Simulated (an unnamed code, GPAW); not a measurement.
## Energy-loss spectra of Ca3GeS (model structure) at finite momentum

Wanted: the plasmon energy of Ca3GeS (model structure) and how it moves with q. The cell was made here by substitution or stacking, whether or not such a phase is known. It was built so: All O replaced by S and Sn replaced by Ge in the Pm-3m structure of Ca3SnO. The cell is first relaxed with the unnamed code.

Calculated with GPAW 26.7.0; DFT, PBE, plane-wave PAW (GPAW data sets), scalar-relativistic, RPA, finite momentum transfer.

**1. Set-up**

It takes space group Pm-3m (No. 221, cubic). Conventional cell: a = 4.953 Å, b = 4.953 Å, c = 4.953 Å, α = 90.00°, β = 90.00°, γ = 90.00°. Ge has 12 Ca at 3.50 Å nearest. Ca has 2 S at 2.48 Å nearest. S has 6 Ca at 2.48 Å nearest. All O replaced by S and Sn replaced by Ge in the Pm-3m structure of Ca3SnO. Farther neighbours and most contacts between anions are not listed.

Coordinates:

```cif
data_structure
_symmetry_space_group_name_H-M 'Pm-3m'
_symmetry_Int_Tables_number 221
_cell_length_a 4.9527
_cell_length_b 4.9527
_cell_length_c 4.9527
_cell_angle_alpha 90.000
_cell_angle_beta 90.000
_cell_angle_gamma 90.000
_cell_volume 121.49
loop_
_atom_site_label
_atom_site_type_symbol
_atom_site_symmetry_multiplicity
_atom_site_Wyckoff_symbol
_atom_site_fract_x
_atom_site_fract_y
_atom_site_fract_z
_atom_site_occupancy
Ge1 Ge 1 a 0.00000 0.00000 0.00000 1
Ca1 Ca 3 c 0.50000 0.50000 0.00000 1
S1 S 1 b 0.50000 0.50000 0.50000 1
```

**2. Relaxation**

The structure was built or cut out here, so it is relaxed before any spectrum is computed.

This step: DFT, PBE, plane-wave PAW, default files, scalar-relativistic, relaxation (unnamed code).

File input.yaml:

```yaml
crystal:
  lattice:
    - [4.95270668, 0.0, 0.0]
    - [0.0, 4.95270668, 0.0]
    - [0.0, 0.0, 4.95270668]
  atoms:
    - { symbol: Ge, position: [0.0, 0.0, 0.0] }
    - { symbol: Ca, position: [0.5, 0.5, 0.0] }
    - { symbol: Ca, position: [0.5, 0.0, 0.5] }
    - { symbol: Ca, position: [0.0, 0.5, 0.5] }
    - { symbol: S, position: [0.5, 0.5, 0.5] }
kpoints:
  mp_grid: { grid: [5, 5, 5] }
scf:
  occupations: { method: fermi_dirac, width: 0.05 }
hamiltonian:
  xc: pbe
output:
  forces: true
  stress: true
relax:
  f_tol: 0.02
  max_steps: 50
  cell: {}
```

Command:

```
dft run input.yaml --threads 1 --pin off --max-ram 4096MiB --backend cpu --events-out ev --progress --plain --runs-dir out
```

Numbers of over 12 decimals in the logs are rounded to 6 here.

What it wrote:

```text
Engine: dft, aarch64-unknown-linux-gnu
Pseudopotentials: kind: paw
Pseudopotential: Ge, paw, valence charge 14, recommended cutoff 420 eV (normal), Ge.paw
Pseudopotential: Ca, paw, valence charge 10, recommended cutoff 420 eV (normal), Ca.paw
Pseudopotential: S, paw, valence charge 6, recommended cutoff 420 eV (normal), S.paw
Functional definition: PBE
  parameter kappa = 0.804
[...]
F+E_penalty+E_count = -10652.34776962 eV   max|allowed force component| = 7.918e-30 eV/Å   (the final SCF, on the basis selected at the relaxed cell)
  cell:  # Å, volume = 145.2021 Å³
    - [5.256028, 0, 0]
    - [0, 5.256028, 0.0]
    - [0, 0.0, 5.256028]
  atoms:
    - { symbol: Ge, position: [0, 0, 0] }
    - { symbol: Ca, position: [0.5, 0.5, 0] }
    - { symbol: Ca, position: [0.5, 0, 0.5] }
    - { symbol: Ca, position: [0, 0.5, 0.5] }
    - { symbol: S, position: [0.5, 0.5, 0.5] }
[key lines of the parts left out:]
SCF converged after 5 iterations
Free energy (F): -10652.347770 eV
Fermi energy:    7.045303 eV
P = ⅓ Tr σ = 0.0020 GPa (0.020 kbar)
```

Wall time 16 s (1 thread of Arm Neoverse V2, shared host); peak memory 0.39 GiB.

Step by step:

```csv
step,energy less that of the first step (eV),largest force component (eV/Å),pressure (GPa),volume (Å³)
1,0.0000,0.0000,10.02,121.49
2,-0.6085,0.0000,1.45,140.10
3,-0.6286,0.0000,0.34,143.81
4,-0.6299,0.0000,0.02,144.98
5*,-0.6327,0.0000,0.06,144.98
6,-0.6327,0.0000,0.00,145.20
7*,-0.6328,0.0000,0.00,145.20
```

Relaxation steps marked * repeat the geometry before them on a plane-wave basis chosen anew for their cell, so energy and pressure can jump there.

Forces are held to the 48 operations that the run works with; a distortion that breaks them can't arise in this run.

```csv
"conventional cell, symmetrised",before,after,change
a (Å),4.953,5.256,+6.1 %
b (Å),4.953,5.256,+6.1 %
c (Å),4.953,5.256,+6.1 %
volume (Å³/atom),24.30,29.04,+19.5 %
```

Final coordinates:

```
Ge Ca S
1.0
     5.25603    0.00000    0.00000
     0.00000    5.25603    0.00000
     0.00000    0.00000    5.25603
Ge Ca S
1 3 1
Cartesian
  0.0000 0.0000 0.0000
  2.6280 2.6280 0.0000
  2.6280 0.0000 2.6280
  0.0000 2.6280 2.6280
  2.6280 2.6280 2.6280
```

The relaxation ends with a pressure of 0.00 GPa.

**3. Ground state**

The self-consistent density comes first; it also tells whether there is a gap, which decides the occupations and the need for a Drude term.

This step: DFT, PBE, plane-wave PAW (GPAW data sets), scalar-relativistic, ground state (GPAW 26.7.0).

File gs.py:

```python
from ase import Atoms
from ase.dft.bandgap import bandgap
from gpaw import GPAW, PW, FermiDirac

atoms = Atoms(['Ge', 'Ca', 'Ca', 'Ca', 'S'],
              cell=[[5.256027660200, 0.000000000000, 0.000000000000],
                    [0.000000000000, 5.256027660200, 0.000000000000],
                    [0.000000000000, 0.000000000000, 5.256027660200]],
              scaled_positions=[[1.000000000000, 1.000000000000, 1.000000000000],
                                [0.500000000000, 0.500000000000, 0.000000000000],
                                [0.500000000000, 1.000000000000, 0.500000000000],
                                [1.000000000000, 0.500000000000, 0.500000000000],
                                [0.500000000000, 0.500000000000, 0.500000000000]],
              pbc=[True, True, True])
atoms.calc = GPAW(mode=PW(500), xc='PBE', kpts={'size': (4, 4, 4), 'gamma': True},
                  occupations=FermiDirac(0.05), maxiter=150, txt='gs.txt')
print('energy (eV)', atoms.get_potential_energy())
print('Fermi level (eV)', atoms.calc.get_fermi_level())
print('valence electrons', atoms.calc.get_number_of_electrons())
print('gap (eV)', bandgap(atoms.calc, output=None)[0])
print('direct gap (eV)', bandgap(atoms.calc, direct=True, output=None)[0])
atoms.calc.write('gs.gpw')
```

Command:

```
OMP_NUM_THREADS=1 python gs.py
```

What it wrote:

```text
__  _  _
 | _ |_)|_||  |
 |__||  | ||/\| - 26.7.0

Versions:
  Python: 3.12.14
  ASE:    3.29.0
  Numpy:  2.5.5
  Scipy:  1.18.1
  Libxc:  7.0.0

Input parameters:
  mode=PW(ecut=500.0),
  kpts=MonkhorstPack(size=(4, 4, 4), gamma=True),
  maxiter=150,
  occupations=Occupations(name='fermi-dirac', width=0.05, fixmagmom=False),
  xc=XC(name='PBE')

Diagonalizing LCAO Hamiltonian
Converting LCAO to pw mode
[...]
| band index |      eig [eV] | occ [0-2] |
|          0 |       -36.859 |     2.000 |
|        ... |               |           |
|         13 |        -2.371 |     2.000 |
|         14 |         0.684 |     2.000 |
[...]
|         21 |         5.244 |     0.337 |
|         22 |         5.244 |     0.337 |

No gap
No difference between direct/indirect transitions

--- standard output ---
energy (eV) -19.346918
Fermi level (eV) 5.164187
valence electrons 40.0
gap (eV) 0.0
direct gap (eV) 0.0
[key lines of the parts left out:]
Converged in 13 steps
Free energy:     -19.349617
dipole moment: (-34.520423, -34.520423, -34.520423)  # |e|*Ang
```

Read-outs, printed or worked out from the files:

* energy: -19.35 eV
* Fermi energy: 5.164 eV
* electrons: 40

There are states at the Fermi level within the smearing, so the occupations stay smeared.

**4. Bands for the response**

At the fixed density, many empty bands are solved on the mesh of the response, since the spectrum sums over them.

This step: DFT, PBE, plane-wave PAW (GPAW data sets), scalar-relativistic, bands at fixed density (GPAW 26.7.0).

File nscf.py:

```python
from ase.dft.bandgap import bandgap
from gpaw import GPAW, FermiDirac

calc = GPAW('gs.gpw').fixed_density(kpts={'size': (6, 6, 6), 'gamma': True}, nbands=73, convergence={'bands': 67},
                                    occupations=FermiDirac(0.05), txt='nscf.txt')
print('gap (eV)', bandgap(calc, output=None)[0])
print('direct gap (eV)', bandgap(calc, direct=True, output=None)[0])
print('top band over the Fermi level (eV)', min(calc.get_eigenvalues(kpt=k)[66] for k in range(len(calc.get_ibz_k_points()))) - calc.get_fermi_level())
calc.write('full.gpw', mode='all')
```

Command:

```
OMP_NUM_THREADS=1 python nscf.py
```

What it wrote:

```text
Diagonalizing LCAO Hamiltonian
Converting LCAO to pw mode
convergence criteria:
- Maximum integral of absolute [eigenst]ate change: 4e-08 eV^2 / valence electron
maximum number of iterations: 150

SCF iterations
|iter     |      energy | eigst |  dens |
|iter:   1||             | +3.56 |       |
|iter:   2||             | +2.27 |       |
|iter:   3||             | +1.17 |       |
[...]
|iter:  17||             | -6.86 |       |
|iter:  18||             | -7.30 |       |
|iter:  19||             | -7.71c|       |
SCF steps: 19
  __  _  _
 | _ |_)|_||  |
 |__||  | ||/\| - 26.7.0

Versions:
  Python: 3.12.14
  ASE:    3.29.0
  Numpy:  2.5.5
  Scipy:  1.18.1
  Libxc:  7.0.0

Input parameters:
  mode=PW(ecut=500.0),
  convergence={'bands': 67},
  gpts=array([28, 28, 28]),
  kpts=MonkhorstPack(size=(6, 6, 6), gamma=True),
  maxiter=150,
  nbands=73,
  occupations=Occupations(name='fermi-dirac', width=0.05, fixmagmom=False),
  parallel={},
  xc=XC(name='PBE')

--- standard output ---
gap (eV) 0.0
direct gap (eV) 0.0
top band over the Fermi level (eV) 17.047045
```

**5. Loss at finite momentum**

The inverse dielectric function at finite momentum is what electrons and inelastic X-rays measure.

This step: DFT, PBE, plane-wave PAW (GPAW data sets), scalar-relativistic, RPA, finite momentum transfer (GPAW 26.7.0).

File eels.py:

```python
import numpy as np
from gpaw.response.df import DielectricFunction

df = DielectricFunction('full.gpw', frequencies={'type': 'nonlinear', 'domega0': 0.03, 'omega2': 8},
                        ecut=80,
                        eta=0.1,
                        nbands=67,
                        txt='df.txt')
for i, q_c in enumerate([[0.1666666667, 0.0000000000, 0.0000000000], [0.3333333333, 0.0000000000, 0.0000000000], [0.5000000000, 0.0000000000, 0.0000000000]]):
    df.get_eels_spectrum(xc='RPA', q_c=np.array(q_c), filename=f'eels_{i}.csv')
```

Command:

```
OMP_NUM_THREADS=1 python eels.py
```

What it wrote:

```text
Using integrator: PointIntegrator
NonLinearFrequencyDescriptor(from 0.000 to 61.537 eV, 491 points)
Nonperiodic BCs:  [False False False]
Using integrator: PointIntegrator
NonLinearFrequencyDescriptor(from 0.000 to 61.537 eV, 491 points)
Nonperiodic BCs:  [False False False]
Using integrator: PointIntegrator

Calculating chi0 body with:
    Ground state adapter containing:
    Number of spins: 1
    Number of kpoints: 216
    Number of irreducible kpoints: 20
    Number of completely occupied states: 17
    Number of partially occupied states: 26

    Linear response parametrization:
    q_c: [0.1666666667, 0.0, 0.0]
    Number of frequency points: 491
    Planewave cutoff: 80.0
    Number of bands: 67
    Number of planewaves: 235
    Broadening (eta): 0.1

Integrating chi0 body.

Symmetries of q_c:
    Direct symmetries (Uq -> q): 8
    Indirect symmetries (TUq -> q): 0
In total 8 allowed symmetries.

60 groups of equivalent kpoints. 72.222222% reduction.

Integral kind: spectral function
```

Numbers from this step:

| Quantity | Value |
| --- | --- |
| centre of weight of the strongest loss peak in the window | 12.39 eV |

The loss function −Im 1/ε(q,E) has structure finer than the step of the table below, so its rows give means over 0.5 eV, whole bins alone (the curve runs from 0 to 17.0 eV). Peaks (eV: height): q = 0.20 Å⁻¹ 10.17: 1.23, 12.42: 2.69; q = 0.40 Å⁻¹ 11.63: 1.72, 12.67: 1.86; q = 0.60 Å⁻¹ 10.24: 0.874, 11.56: 1.27, 12.50: 1.60, 14.31: 1.21.

The momentum lies along (1.00, 0.00, 0.00); shown as far as the bands summed reach, 17 eV; sum at mesh points, not converged in k. Table of loss function −Im 1/ε(q,E) by energy loss; means over each step:

```csv
energy loss (eV),q = 0.20 Å⁻¹,q = 0.40 Å⁻¹,q = 0.60 Å⁻¹
0.5,0.0141,0.00699,0.00376
1.0,0.0315,0.0235,0.0194
1.5,0.0425,0.0399,0.0349
2.0,0.0696,0.0570,0.0624
2.5,0.0859,0.0716,0.0785
3.0,0.115,0.115,0.105
3.5,0.141,0.141,0.142
4.0,0.205,0.171,0.151
4.5,0.250,0.188,0.153
5.0,0.229,0.210,0.167
5.5,0.301,0.266,0.246
6.0,0.469,0.424,0.390
6.5,0.565,0.555,0.458
7.0,0.531,0.444,0.458
7.5,0.484,0.561,0.481
8.0,0.443,0.515,0.516
8.5,0.523,0.571,0.584
9.0,0.573,0.619,0.582
9.5,0.727,0.782,0.658
10.0,0.969,0.767,0.797
10.5,0.914,0.747,0.777
11.0,0.940,0.937,0.864
11.5,1.38,1.50,1.17
12.0,1.86,1.50,1.08
12.5,2.30,1.72,1.43
13.0,1.62,1.32,1.13
13.5,1.11,1.22,1.12
14.0,1.09,1.17,0.979
14.5,1.03,1.03,1.05
15.0,0.800,0.822,0.793
15.5,0.640,0.667,0.656
16.0,0.527,0.556,0.695
16.5,0.484,0.548,0.671
```

**6. Loss with ALDA**

The adiabatic LDA kernel adds short-range exchange and correlation to the response; in crystals it binds no excitons.

This step: DFT, PBE, plane-wave PAW (GPAW data sets), scalar-relativistic, linear-response TDDFT with the ALDA kernel, finite momentum transfer (GPAW 26.7.0).

File eels.py:

```python
import numpy as np
from gpaw.response.df import DielectricFunction

df = DielectricFunction('full.gpw', frequencies={'type': 'nonlinear', 'domega0': 0.03, 'omega2': 8},
                        ecut=80,
                        eta=0.1,
                        nbands=67,
                        txt='df.txt')
for i, q_c in enumerate([[0.3333333333, 0.0000000000, 0.0000000000], [0.5000000000, 0.0000000000, 0.0000000000]]):
    df.get_eels_spectrum(xc='ALDA', q_c=np.array(q_c), filename=f'eels_{i}.csv')
```

Command:

```
OMP_NUM_THREADS=1 python eels.py
```

What it wrote:

```text
Using integrator: PointIntegrator
NonLinearFrequencyDescriptor(from 0.000 to 61.537 eV, 491 points)
Nonperiodic BCs:  [False False False]
Using integrator: PointIntegrator
NonLinearFrequencyDescriptor(from 0.000 to 61.537 eV, 491 points)
Nonperiodic BCs:  [False False False]
Using integrator: PointIntegrator

Calculating chi0 body with:
    Ground state adapter containing:
    Number of spins: 1
    Number of kpoints: 216
    Number of irreducible kpoints: 20
    Number of completely occupied states: 17
    Number of partially occupied states: 26

    Linear response parametrization:
    q_c: [0.3333333333, 0.0, 0.0]
    Number of frequency points: 491
    Planewave cutoff: 80.0
    Number of bands: 67
    Number of planewaves: 228
    Broadening (eta): 0.1

Integrating chi0 body.

Symmetries of q_c:
    Direct symmetries (Uq -> q): 8
    Indirect symmetries (TUq -> q): 0
In total 8 allowed symmetries.

60 groups of equivalent kpoints. 72.222222% reduction.

Integral kind: spectral function
```

Read-outs, printed or worked out from the files:

```
centre of weight of the strongest loss peak in the window : 12.45 eV
```

The loss function −Im 1/ε(q,E) has structure finer than the step of the table below, so its rows give means over 0.5 eV, whole bins alone (the curve runs from 0 to 17.0 eV). Peaks (eV: height): q = 0.40 Å⁻¹ 11.63: 1.78, 12.67: 1.85; q = 0.60 Å⁻¹ 10.17: 0.981, 11.48: 1.28, 12.42: 1.66, 14.22: 1.22.

The momentum lies along (1.00, 0.00, 0.00); shown as far as the bands summed reach, 17 eV; sum at mesh points, not converged in k. The loss function −Im 1/ε(q,E) by energy loss; means over each step:

```csv
energy loss (eV),q = 0.40 Å⁻¹,q = 0.60 Å⁻¹
0.5,0.00672,0.00384
1.0,0.0221,0.0192
1.5,0.0379,0.0356
2.0,0.0556,0.0641
2.5,0.0699,0.0817
3.0,0.116,0.112
3.5,0.142,0.156
4.0,0.173,0.160
4.5,0.194,0.166
5.0,0.216,0.185
5.5,0.282,0.274
6.0,0.447,0.434
6.5,0.562,0.501
7.0,0.460,0.490
7.5,0.569,0.530
8.0,0.524,0.554
8.5,0.572,0.621
9.0,0.615,0.600
9.5,0.782,0.694
10.0,0.775,0.884
10.5,0.799,0.817
11.0,1.04,0.933
11.5,1.56,1.18
12.0,1.55,1.12
12.5,1.77,1.49
13.0,1.34,1.18
13.5,1.25,1.14
14.0,1.18,1.03
14.5,0.949,0.992
15.0,0.743,0.743
15.5,0.652,0.652
16.0,0.577,0.731
16.5,0.547,0.650
```

**7. Summary of results**

```json
{"centre of weight of the strongest loss peak in the window (loss at finite momentum, q = 0.20 per Å)": "12.4 eV", "centre of weight of the strongest loss peak in the window (loss with ALDA, q = 0.40 per Å)": "12.5 eV"}
```

At q = 0.20 Å⁻¹ the loss function has distinct maxima near 6.4 eV, 10.2 eV, 12.4 eV and 14.3 eV. Loss at finite momentum: the centre of weight of the main loss peak, taken over the points above half height, moves from 12.4 eV at q = 0.20 Å⁻¹ to 12.7 eV at 0.60 Å⁻¹. Heights and fine structure depend on the k-mesh and the broadening typed. The window ends at 17 eV, and stronger loss can lie above it. 

[Machine, clock and banner lines and Python warnings are left out of the logs.]

[Logs are printed without paths, hosts, clocks, repeated set-up lines and the standing remarks that a program may print on its own settings, such as how far it seeks lower states.]

[Hosts, paths, dates, database ids (printed as entryN), source tags and the programs' standing remarks are cut or masked in the printed files.]
